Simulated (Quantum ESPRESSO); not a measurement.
Computed results, one entry a study.

```json
{"subject": "λ and ρ(T) of NbC (Fm-3m) from pw.x, ph.x and EPW", "lattice_ang": [[-0.0, 2.2148, 2.2148], [2.2148, -0.0, 2.2148], [2.2148, 2.2148, -0.0]], "atoms": [["Nb", 0.0, 0.0, 0.0], ["C", 0.5, 0.5, 0.5]], "method": "DFT LDA, scalar-relativistic, plane waves, PseudoDojo 0.4.1 norm-conserving pseudopotentials", "program": "Quantum ESPRESSO 7.5", "settings_of_one_run": "cutoff 1115.7 eV, cold occupations, smearing width 0.2721 eV, n Wannier 10, projections Nb: s;d, C: s;p, frozen window top 2.5 eV over the Fermi level, coarse k mesh 9×9×9, 3×3×3 q-mesh, 9×9×9 k-mesh, fine q mesh 16×16×16, fine mesh 32×32×32, delta width 0 eV; 0 is adaptive, window 0.32 eV, temperatures (150, 200, 273, 300, 400, 500) K", "cost": "14 runs, 74 min in all on 8 MPI ranks of Arm Neoverse V1, shared host (the runs of this entry)", "notes": "The last refinement of the mesh moved the resistivity by 12 %, so it is not converged, and no rank of the meshes against a measured value means much. N(E_F) runs from 0.36 to 0.46 states/eV a spin over these sums; λ is quoted for fine k 32×32×32, q 16×16×16, width 0.1 eV, and it is not converged. Between 150 and 500 K the resistivity rises by a factor of 2.66, against 3.33 for a straight line through the origin; phonon scattering should fall faster than that line on cooling, so the temperature dependence is not converged. The q mesh of ph.x (3×3×3), the k mesh and smearing of the ground state (9×9×9) and EPW’s coarse k mesh (9×9×9) were not varied. Only scattering by harmonic phonons counts; impurities, grain boundaries and thermal expansion are left out, and μ* is typed.", "results": {"wannier_functions_band_error": "10 functions; 7 meV r.m.s.", "coupling_constant_lambda_fine_k_32x32x32_q_16x16x16_width_0p1_ev_window_0p41_ev": "0.800", "omega_log": "30.1 meV", "tc_at_mu_star_0p13_allen_dynes": "14 K", "resistivity_at_300_k_20x20x20": "26.4 μΩ cm", "resistivity_at_300_k_26x26x26": "17.1 μΩ cm", "resistivity_at_300_k_32x32x32": "19.1 μΩ cm"}}
```

[The logs of pw.x and epw.x are selected lines.]

[Logs are printed without paths, hosts, clocks, repeated set-up lines and the standing remarks that a program may print on its own settings, such as how far it seeks lower states.]

[Hosts, paths, dates, database ids (printed as entryN), source tags and the programs' standing remarks are cut or masked in the printed files.]
